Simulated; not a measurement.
## Optical response of a layer of MoSeS (model structure): ground state and bands

DFT, PBE, plane-wave PAW, default files, scalar-relativistic, ground state.

First the ground state: is it a metal or has it a gap?

Contents of input.yaml:

```yaml
crystal:
  lattice:
    - [3.2246178788, 2.8e-09, 0.0]
    - [1.6123089369, 2.7926010019, 0.0]
    - [0.0, 0.0, 30.1417896375]
  atoms:
    - { symbol: Mo, position: [0.3333333333, 0.3333333333, 0.3134917192] }
    - { symbol: Se, position: [0.6666666667, 0.6666666667, 0.372587518] }
    - { symbol: S, position: [0.0, 0.0, 0.2623132717] }
  periodic: [true, true, false]
kpoints:
  mp_grid: { grid: [9, 9, 1] }
  band_path:
    path:
      - [0.0, 0.0, 0.0]
      - [0.0, -0.5, 0.0]
      - [0.33333333, -0.33333333, 0.0]
      - [0.0, 0.0, 0.0]
    npoints: 20
scf:
  occupations: { method: fermi_dirac, width: 0.05 }
  n_extra_bands: 7
hamiltonian:
  xc: pbe
  pseudopotentials: { kind: paw }
output:
  forces: true
  stress: true
  populations: true
  write_bands: true
```

Started as:

```console
dft run input.yaml --threads 4 --pin off --max-ram 8192MiB --backend cpu --events-out ev --progress --plain --runs-dir out
```

Before running it: what should come out for the electronic bands?

An even count of 36 valence electrons could fill 18 bands, but bands overlap in energy here, so the system is a metal.

Numbers from this step:

| Property | Result |
| --- | --- |
| gap on the path | 0 eV |

Electronic bands along the path, in eV, zero at the Fermi level; # counts the bands kept:

```
  point     #4     #5     #6     #7    #8    #9   #10   #11
      Γ  -3.19  -1.00  -0.83  -0.83  0.27  0.27  3.21  3.21
halfway  -3.39  -2.48  -1.60  -1.40  0.38  0.88  2.36  3.06
      M  -3.77  -2.91  -2.02  -1.30  1.07  1.58  3.21  3.73
halfway  -4.06  -3.50  -2.93  -0.68  0.92  1.36  2.44  3.71
      K  -3.81  -3.79  -3.77   0.20  0.42  0.83  3.04  3.04
halfway  -3.54  -2.93  -2.13  -0.80  0.07  1.09  2.17  3.07
      Γ  -3.19  -1.00  -0.83  -0.83  0.27  0.27  3.21  3.21
```

Measured cost: 17 s on 4 threads of Arm Neoverse N1, shared host (SCF and bands, PBE, MoSeS, 3 atoms, k-mesh 9×9×1, cutoff 420 eV).

[Logs are printed without paths, hosts, clocks, repeated set-up lines and the standing remarks that a program may print on its own settings, such as how far it seeks lower states.]

[Hosts, paths, dates, database ids (printed as entryN), source tags and the programs' standing remarks are cut or masked in the printed files.]
